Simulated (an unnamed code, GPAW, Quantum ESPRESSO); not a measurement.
# Bands by layer and vacuum level of monolayer GaS, part 2 of 9

How far below the vacuum do the levels of monolayer GaS lie, and where along the normal do they sit?

unnamed code, Quantum ESPRESSO 7.5 and GPAW 26.7.0; DFT, LDA, plane-wave PAW, default files, scalar-relativistic (the session's first sound run).

So far, gap on the k-mesh (eV): step 2 (the crystal that the slab is cut from) 1.44.

## 4. Bands by layer

The main run: bands along the zone's path, the projected DOS and the planar potential.

Input file input.yaml:

```yaml
crystal:
  lattice:
    - [3.6036486938, 0.0, 0.0]
    - [-1.8018243469, 3.1208513152, 0.0]
    - [0.0, 0.0, 19.5673963094]
  atoms:
    - { symbol: S, position: [0.3333333333, 0.6666666667, 0.6138444732] }
    - { symbol: Ga, position: [0.6666666667, 0.3333333333, 0.560954771] }
    - { symbol: Ga, position: [0.6666666667, 0.3333333333, 0.439045229] }
    - { symbol: S, position: [0.0, 0.0, 0.3861555268] }
kpoints:
  mp_grid: { grid: [12, 12, 1] }
scf:
  occupations: { method: fermi_dirac, width: 0.02 }
  n_extra_bands: 8
hamiltonian:
  xc: lda
  pseudopotentials: { kind: paw }
output:
  forces: true
  write_potential: true
  volumetric_format: []
  efg: { contact_densities: true }
  dos:
    projected: true
    de: 0.05
    e_range: [-30, 12]
    method: { smearing: { sigma: 0.12, scheme: gaussian } }
  eigenstates:
    kpoints:
      - [0.33333333, 0.33333333, 0.0]
      - [0.31666667, 0.31666667, 0.0]
      - [0.3, 0.3, 0.0]
      - [0.28333333, 0.28333333, 0.0]
      - [0.26666667, 0.26666667, 0.0]
      - [0.25, 0.25, 0.0]
      # [... 40 more points ...]
      - [0.36666667, 0.26666667, 0.0]
      - [0.35, 0.3, 0.0]
    e_range: [-8.0, 6.0]
    unfold:
      supercell_matrix: [[1, 0, 0], [0, 1, 0], [0, 0, 1]]
      layers:
        axis: 3
        edges: [0.181734, 0.443793, 0.556207, 0.557637, 0.818266]
```

Started as:

```sh
> dft run input.yaml --threads 4 --pin off --max-ram 12288MiB --backend cpu --events-out ev --progress --plain --runs-dir out
```

Numbers of over 12 decimals in the logs are rounded to 6 here.

The program printed:

```text
[...]
Crystal: 4 atoms, lattice volume = 220.064 Å³
Basis set: ecut = 420 eV, 4229 PW (Γ)
Bands: 27, of which v1, the nominal top of the filled ones, is band 19 counted from 1 (18 counted from 0)
Symmetry: 12 space group operations
[...]
k-points: 19 of 144
[...]
SCF iter   1: F=—  HF=-9155.501833 eV  |F-HF|=—  |Δ(HF+E_count)|=         —  Δρ=4.69e-3  dr2=7.65e-2  ethr=1.77e-3  ⟨swp⟩=7.2  Hψ=2719  notcnv=0  defer=1
[...]
SCF iter   7: F=-9155.482115 eV  HF=-9155.482115 eV  |F-HF|=1.14e-8  |Δ(HF+E_count)|=   3.19e-8  Δρ=3.86e-6  dr2=2.54e-8  ethr=2.63e-10  ⟨swp⟩=17.3  Hψ=4622  notcnv=0
SCF 1 converged in 7 iterations: F = -9155.482115 eV  dr2 = 2.54e-8
[...]
SCF converged after 7 iterations
Free energy (F): -9155.482115 eV
[...]
Internal energy: -9155.482115 eV  (E = F + TS)
E sigma→0 (E₀):  -9155.482115 eV
Fermi energy:    -0.551905 eV
[...]
--- Forces (eV/Å), atoms counted from 1 ---
  atom   1  S      0.00000000    -0.00000000     0.08434351
  atom   2  Ga     0.00000000     0.00000000     0.05367891
  atom   3  Ga     0.00000000    -0.00000000    -0.05367891
  atom   4  S     -0.00000000     0.00000000    -0.08434351
  max |Σ_I F_I| component: 1.39e-17 eV/Å
[...]
atom   1  S  V_zz =    -7.489226   η = 0.0000   by run symmetry: allowed
            electrostatic potential = -1624.643596 V   contact ρ = 19605.675330 e/Å³
  atom   2  Ga V_zz =    -8.372589   η = 0.0000   by run symmetry: allowed
            electrostatic potential = -4121.071325 V   contact ρ = 186469.800686 e/Å³
  atom   3  Ga V_zz =    -8.372589   η = 0.0000   by run symmetry: allowed
            electrostatic potential = -4121.071325 V   contact ρ = 186469.800686 e/Å³
  atom   4  S  V_zz =    -7.489226   η = 0.0000   by run symmetry: allowed
            electrostatic potential = -1624.643596 V   contact ρ = 19605.675330 e/Å³
--- Band table (eV; the first three rows and the last of 19) ---
  k-point 0: bands = [... 15 lower, -2.7775, -2.6905, -2.6905, -1.7562, 0.4785, 1.6085, 3.3056, 3.3056, ... 4 higher]
  k-point 1: bands = [... 15 lower, -3.1922, -2.9009, -2.7866, -1.6744, 0.9288, 2.0087, 2.9736, 3.4559, ... 4 higher]
  k-point 2: bands = [... 15 lower, -3.9861, -3.2001, -3.0365, -1.6400, 1.4230, 2.3052, 2.7386, 3.7861, ... 4 higher]
  k-point 18: bands = [... 15 lower, -5.9538, -3.6691, -3.6691, -3.2017, 1.7904, 1.7904, 2.2932, 5.3746, ... 4 higher]
```

Elapsed: 5.8 s, on 4 threads of Arm Neoverse V1, shared host; peak memory 0.57 GiB.

Numbers from this step:

| Property | Result |
| --- | --- |
| free energy | -9155.4821 eV |
| Fermi energy | -0.5519 eV |
| gap on the k-mesh | 2.110 eV |
| share of occupied states in no projected shell | 0.0037 of the occupied states in the window |
| ionisation potential, upper face | 6.262 eV |
| upper vacuum level less the lowest empty level (Kohn–Sham affinity) | 4.152 eV |
| ionisation potential, lower face | 6.262 eV |

A(k,E), total over k along the path and E. Zero: valence-band maximum.

Ten even steps from '_' (0.0 eV⁻¹) to '@' (5.5 eV⁻¹), each cell a mean:
```
______::==--____--++**%%%%%%##****--::::::::....______..____
__________::==--====--::::::--==--::............::____..____
____________::==--..::==++++--..__________________::::______
....::::::::..__..--::______..----::::______________::......
++======++++++++--..::..__..::::::::::::::..______::::====++
::....__________..::....::..__::::::..::--==========--::::::
____________________..::__..::______..::::::------..________
________________________::..________________________________
____________________________________________________________
____________________________________________________________
____________..::::::::::::::::::::::..______________________
________::::..________......________..::::__________________
__..::..__________..==%%@@%%==::__________..::::::::::::..__
--::..________..++==++::..::++======--..________________::--
====::::::--**++--==..______..==::::==**####**====--==++====
____::::::++::..--______________--::..____..--****++..______
______==++--::::..::::::::::::::::::::::::::..____::==______
--==++..______::..______________..::__________________====--
::..________::______________________::__________________..::
________..::__________________________::____________________
....::::..__........__________........__::..____________....
....____::::........::::::::::........::::..::::::::::::....
```
Columns: k along the path (Å⁻¹) from 0 to 2.75; rows upwards: E (eV) from -6.62 to 6.29.

A(k,E), top over k along the path and E. Zero: valence-band maximum.

Ten even steps from '0' (0.01 eV⁻¹) to '9' (2.59 eV⁻¹), each cell a mean:
```
000232002457775443211110000100
000002433321212321100000100100
000000133113332000000000011000
011111101210001222100000001000
322233333121012112221000011223
110000001211210221122333332111
000000000011011000112222200000
000000000000100000000000000000
000000000000000000000000000000
000000000000000000000000000000
000000011111111111000000000000
000011100000100000111000000000
001100000148984200000111111100
211000014452125444310000000012
332222552410001422356654333443
001124213000000022100134541000
000352221222222212211100024000
234100011000000002000000000442
210000200000000000200000000012
000012000000000000020000000000
112210000000000000002100000011
100011100000100000011122222111
```
Columns: k along the path (Å⁻¹) from 0 to 2.75; rows upwards: E (eV) from -6.62 to 6.29.

A(k,E), middle over k along the path and E. Zero: valence-band maximum.

Ten even steps from '_' (0.01 eV⁻¹) to '@' (1.29 eV⁻¹), each cell a mean:
```
______..::::______..::======::..::..::--------::____________
__________..----====::......::==++==--::::------++..________
____________--++--::==######==..__________________==::______
..::--======::__..----______::==------..__________..==::....
@@@@@@@@@@##****==....______....::::::----..______..::##%%@@
====::..__________..____..____..::::..::--==++++++++++++++==
____________________....__....______::------------..________
________________________..__________________________________
____________________________________________________________
____________________________________________________________
____________..::----::::::::::::--::..______________________
______..----::______________________::----..________________
__::==--____________....::....____________::------------..__
**--..__________......______..........________________..--**
----::......::::....__________........::------::::--==++==--
____::--..::..__..______________....________==**##==..______
______::==--::..__..................::::----..____..::______
..::::..__________________________..__________________::::..
..__________________________________..____________________..
__________..__________________________..____________________
______..____..----::..........::----::__..__________________
______..--==--::::====++++++++==::::--==--__..........______
```
Columns: k along the path (Å⁻¹) from 0 to 2.75; rows upwards: E (eV) from -6.62 to 6.29.

Peaks of A(k,E) at the labelled points: for each region the eleven nearest the zero at most, each over 6 % of that point's highest, and the highest may be left out; weight and spread sum the levels within three half widths or 0.3 eV, so near peaks share levels. Peaks of the spectral function, the first 40 of 74 rows:

| point | weight on | E (eV) | A (1/eV) | weight near the peak | rms spread of levels (eV) |
| --- | --- | --- | --- | --- | --- |
| K | total | -6.06 | 3.996 | 1 | 0 |
| K | total | -4.32 | 7.976 | 2 | 0 |
| K | total | -2.04 | 8.074 | 2 | 0 |
| K | total | -1.58 | 4.163 | 1 | 0 |
| K | total | 3.42 | 8.055 | 2 | 0 |
| K | total | 3.92 | 4.169 | 1 | 0 |
| K | top | -6.06 | 1.806 | 0.452 | 0 |
| K | top | -4.32 | 3.432 | 0.861 | 0 |
| K | top | -2.04 | 3.277 | 0.817 | 0 |
| K | top | -1.58 | 0.974 | 0.223 | 0 |
| K | top | 3.42 | 1.942 | 0.479 | 0 |
| K | top | 3.92 | 1.445 | 0.352 | 0 |
| K | middle | -6.06 | 0.356 | 0.089 | 0 |
| K | middle | -4.32 | 1.058 | 0.265 | 0 |
| K | middle | -2.04 | 1.443 | 0.347 | 0 |
| K | middle | -1.58 | 2.2 | 0.551 | 0 |
| K | middle | 3.42 | 4.092 | 1.022 | 0 |
| K | middle | 3.92 | 1.228 | 0.284 | 0 |
| Γ | total | -6.22 | 3.931 | 1 | 0 |
| Γ | total | -3.32 | 3.951 | 1 | 0 |
| Γ | total | -1.1 | 12.32 | 4 | 0.044 |
| Γ | total | -0.12 | 4.088 | 1 | 0 |
| Γ | total | 2.12 | 3.972 | 1 | 0 |
| Γ | total | 3.24 | 4.039 | 1 | 0 |
| Γ | total | 4.94 | 8.072 | 2 | 0 |
| Γ | total | 5.78 | 8.293 | 2 | 0.006 |
| Γ | total | 6.14 | 8.276 | 2 | 0 |
| Γ | top | -6.22 | 0.806 | 0.204 | 0 |
| Γ | top | -3.32 | 1.612 | 0.408 | 0 |
| Γ | top | -1.1 | 5.825 | 1.892 | 0.044 |
| Γ | top | -0.12 | 1.527 | 0.371 | 0 |
| Γ | top | 2.12 | 1.707 | 0.43 | 0 |
| Γ | top | 3.24 | 1.785 | 0.443 | 0 |
| Γ | top | 4.94 | 2.576 | 0.636 | 0 |
| Γ | top | 5.78 | 2.94 | 0.703 | 0.006 |
| Γ | top | 6.14 | 3.36 | 0.818 | 0 |
| Γ | middle | -6.22 | 2.285 | 0.582 | 0 |
| Γ | middle | -3.32 | 0.684 | 0.174 | 0 |
| Γ | middle | -1.12 | 0.632 | 0.198 | 0.043 |
| Γ | middle | -0.12 | 1.017 | 0.254 | 0 |

The DOS has structure finer than the step of the table below, so its rows give means over 1 eV, whole bins alone (the curve runs from -16.5 to 5.75 eV). Peaks (eV: height): total -14.3: 39.6, -2.4: 6.51, 3.7: 4.81; S 3p -6.1: 1.41, -3.4: 3.25, -2.4: 4.89, 0.0: 1.57; Ga 4p -3.4: 1.49, 3.6: 1.53, 4.3: 1.36, 5.3: 2.59; S 3s -14.6: 1.37, -11.8: 2.67, -6.1: 0.442; Ga 4s -7.0: 1.26, -6.1: 1.48, 3.3: 0.752, 3.7: 1.26.

Table of DOS by E, zero at the valence-band maximum; means over each step; values in states/eV/cell:

| E (eV) | total | S 3p | Ga 4p | S 3s | Ga 4s | Ga 3d |
| --- | --- | --- | --- | --- | --- | --- |
| -16 | 0 | 0 | 0 | 0 | 0 | 0 |
| -15 | 5.86 | 0.0271 | 0.0666 | 0.314 | 0.0209 | 5.43 |
| -14 | 14.2 | 0.0510 | 0.0359 | 0.112 | 0.0442 | 14.0 |
| -13 | 1.23 | 0.0242 | 0.209 | 0.643 | 0.190 | 0.155 |
| -12 | 2.63 | 0.0298 | 0.478 | 1.65 | 0.137 | 0.329 |
| -11 | 0.0783 | 2.9e-4 | 0.0134 | 0.0536 | 8.5e-4 | 0.0100 |
| -10 | 0 | 0 | 0 | 0 | 0 | 0 |
| -9 | 0 | 0 | 0 | 0 | 0 | 0 |
| -8 | 4.5e-5 | 1.7e-5 | 0 | 0 | 2.3e-5 | 0 |
| -7 | 1.08 | 0.385 | 0.0496 | 0.0541 | 0.580 | 0.00690 |
| -6 | 1.96 | 0.733 | 0.350 | 0.171 | 0.676 | 0.00890 |
| -5 | 0.456 | 0.236 | 0.0512 | 0.0420 | 0.118 | 0.00335 |
| -4 | 1.39 | 0.843 | 0.369 | 0.0544 | 0.104 | 0.00887 |
| -3 | 3.03 | 2.01 | 0.763 | 0.0787 | 0.138 | 0.0179 |
| -2 | 3.65 | 2.88 | 0.594 | 0.0668 | 0.0561 | 0.0266 |
| -1 | 1.54 | 1.03 | 0.376 | 0.0128 | 0.102 | 0.00934 |
| 0 | 0.887 | 0.620 | 0.155 | 0.00372 | 0.0786 | 0.00445 |
| 1 | 0 | 0 | 0 | 0 | 0 | 0 |
| 2 | 0.169 | 0.0426 | 0.0584 | 0.0248 | 0.0322 | 4.5e-4 |
| 3 | 2.59 | 0.718 | 0.922 | 0.185 | 0.519 | 0.00726 |
| 4 | 2.89 | 0.745 | 1.05 | 0.136 | 0.606 | 0.00569 |
| 5 | 1.78 | 0.250 | 1.14 | 0.0957 | 0.0589 | 0.00235 |

Sums over each group's atoms; a table of it gives point samples, which can step over narrow peaks. The DOS of the group by E, zero at the valence-band maximum; 7 of 10 lines; values in states/eV:

| E (eV) | layer 1: S 3p | other layers: S 3p | layer 2: Ga 4p | layer 3: Ga 4p | layer 1: S 3s | other layers: S 3s | layer 2: Ga 4s |
| --- | --- | --- | --- | --- | --- | --- | --- |
| -16 | 0 | 0 | 0 | 0 | 0 | 0 | 0 |
| -15 | 0.00135 | 0.00135 | 0.00498 | 0.00498 | 0.0269 | 0.0269 | 8.5e-4 |
| -14 | 0.0113 | 0.0113 | 0.00888 | 0.00888 | 0.0127 | 0.0127 | 0.0105 |
| -13 | 0.0122 | 0.0122 | 0.114 | 0.114 | 0.333 | 0.333 | 0.101 |
| -12 | 0.0176 | 0.0176 | 0.279 | 0.279 | 0.950 | 0.950 | 0.0799 |
| -11 | 0 | 0 | 0 | 0 | 1.2e-6 | 1.2e-6 | 0 |
| -10 | 0 | 0 | 0 | 0 | 0 | 0 | 0 |
| -9 | 0 | 0 | 0 | 0 | 0 | 0 | 0 |
| -8 | 0 | 0 | 0 | 0 | 0 | 0 | 0 |
| -7 | 0.330 | 0.330 | 0.0347 | 0.0347 | 0.0301 | 0.0301 | 0.500 |
| -6 | 0.526 | 0.526 | 0.291 | 0.291 | 0.137 | 0.137 | 0.498 |
| -5 | 0.105 | 0.105 | 0.0214 | 0.0214 | 0.0205 | 0.0205 | 0.0512 |
| -4 | 0.382 | 0.382 | 0.155 | 0.155 | 0.0319 | 0.0319 | 0.0603 |
| -3 | 0.800 | 0.800 | 0.334 | 0.334 | 0.0257 | 0.0257 | 0.0499 |
| -2 | 1.44 | 1.44 | 0.262 | 0.262 | 0.0362 | 0.0362 | 0.0125 |
| -1 | 0.593 | 0.593 | 0.237 | 0.237 | 0.00838 | 0.00838 | 0.0679 |
| 0 | 0.503 | 0.503 | 0.104 | 0.104 | 0.00139 | 0.00139 | 0.0582 |
| 1 | 0 | 0 | 0 | 0 | 0 | 0 | 0 |
| 2 | 0.00274 | 0.00274 | 0.00312 | 0.00312 | 0.00414 | 0.00414 | 0.00495 |
| 3 | 0.407 | 0.407 | 0.483 | 0.483 | 0.0992 | 0.0992 | 0.327 |
| 4 | 0.333 | 0.333 | 0.369 | 0.369 | 0.0372 | 0.0372 | 0.299 |
| 5 | 0.105 | 0.105 | 0.470 | 0.470 | 0.0338 | 0.0338 | 0.0298 |

Simulated valence spectra by photon energy, shown to 13 eV, since a deeper line would dwarf them at some energies; the 100 % can be that line's tail at the edge; this run's widths, added to any smearing of the DOS itself: Gaussian 0.35 eV, Lorentzian 0.05 eV plus 0.03 an eV of depth. The intensity by binding energy, zero at the valence-band maximum; values in % of the maximum within 13 eV:

```
binding energy (eV)  21.2 eV  40.8 eV  1486.7 eV  2984.3 eV  8047.8 eV
                 -1    0.480    0.725      0.823      0.611      0.437
                  0     23.3     23.2       15.9       14.1       12.4
                  1     31.0     30.4       22.2       20.1       17.5
                  2     71.4     71.6       43.8       35.0       23.2
                  3     45.5     45.4       32.7       29.0       23.8
                  4     21.2     22.6       18.7       17.9       17.0
                  5     7.09     9.30       10.1       11.0       13.0
                  6     22.3     29.9       39.4       48.5       64.5
                  7     12.0     17.1       26.0       33.5       48.5
                  8    0.780     2.55       4.32       3.64       3.51
                  9    0.294     2.67       4.85       3.47       2.48
                 10    0.170     4.15       7.63       5.49       3.84
                 11        -     11.2       19.6       16.5       14.1
                 12        -     59.3       98.6       97.8       97.4
```

Maxima picked by a test of local sharpness, so broad peaks and shoulders can be missing; peaks within 0.45 eV of a curve's cut are left out. Valence peaks, by row:

```csv
photon energy (eV),binding energy (eV),height (% of the maximum within 13 eV),main shell,its share (%)
21.2,6.12,24.18,S 3p,87.76
21.2,3.42,52.36,S 3p,89.73
21.2,2.32,100,S 3p,94.49
21.2,0.1204,27.25,S 3p,94.13
40.8,14.37,548.4,Ga 3d,98.05
40.8,11.92,60.52,S 3s,67.51
40.8,6.12,32.74,S 3p,63.87
40.8,3.42,52.99,S 3p,87.35
40.8,2.32,100,S 3p,93.09
40.8,0.1204,27.08,S 3p,93.32
1487,14.37,1106,Ga 3d,98.66
1487,11.92,100,S 3s,57.85
1487,6.87,27.55,Ga 4s,56.01
1487,6.12,43.98,Ga 4s,42.54
1487,3.42,40.47,S 3p,56.31
1487,2.32,62.84,S 3p,72.94
1487,1.07,22.63,S 3p,62.95
1487,0.1204,18.75,S 3p,66.36
2984,14.37,598.6,Ga 3d,96.92
2984,11.92,100,S 3s,72.35
2984,6.87,35.48,Ga 4s,71.27
2984,6.17,54.63,Ga 4s,56.49
2984,3.42,37.55,S 3p,42.82
2984,2.37,51.57,S 3p,61.95
2984,1.02,20.31,S 3p,48.4
2984,0.1704,16.8,S 3p,51.36
8048,14.37,193.8,Ga 3d,88.91
8048,11.92,100,S 3s,83.09
8048,6.87,51.09,Ga 4s,84.96
8048,6.17,73.32,Ga 4s,72.25
8048,3.42,33.2,Ga 4s,35.31
8048,2.37,36.71,S 3p,42.42
8048,0.9704,17.77,Ga 4s,45.21
8048,0.1704,15.11,Ga 4s,53.34
```

From the valence-band maximum. Planar mean, electrostatic potential against z:

```
z (Å)  planar mean, electrostatic potential (eV)
  0.0                                       6.26
  0.5                                       6.26
  1.0                                       6.26
  1.5                                       6.26
  2.0                                       6.26
  2.5                                       6.26
  3.0                                       6.26
  3.5                                       6.26
  4.0                                       6.26
  4.5                                       6.26
  5.0                                       6.25
  5.5                                       6.19
  6.0                                       5.91
  6.5                                       4.62
  7.0                                     -0.880
  7.5                                      -5.96
  8.0                                      -8.11
  8.5                                      -5.24
  9.0                                      -2.80
  9.5                                       1.74
 10.0                                       2.24
 10.5                                      -2.26
 11.0                                      -4.95
 11.5                                      -7.86
 12.0                                      -6.36
 12.5                                      -1.90
 13.0                                       4.22
 13.5                                       5.83
 14.0                                       6.17
 14.5                                       6.24
 15.0                                       6.26
 15.5                                       6.26
 16.0                                       6.26
 16.5                                       6.26
 17.0                                       6.26
 17.5                                       6.26
 18.0                                       6.26
 18.5                                       6.26
 19.0                                       6.26
```

(Part 2 of 9 ends here.)

[Logs are printed without paths, hosts, clocks, repeated set-up lines and the standing remarks that a program may print on its own settings, such as how far it seeks lower states.]

[Hosts, paths, dates, database ids (printed as entryN), source tags and the programs' standing remarks are cut or masked in the printed files.]

[Maps of the electrostatic potential energy from the unnamed code leave out the sawtooth potential of an applied field or a dipole correction, so their vacuum need not be flat; work functions include it.]
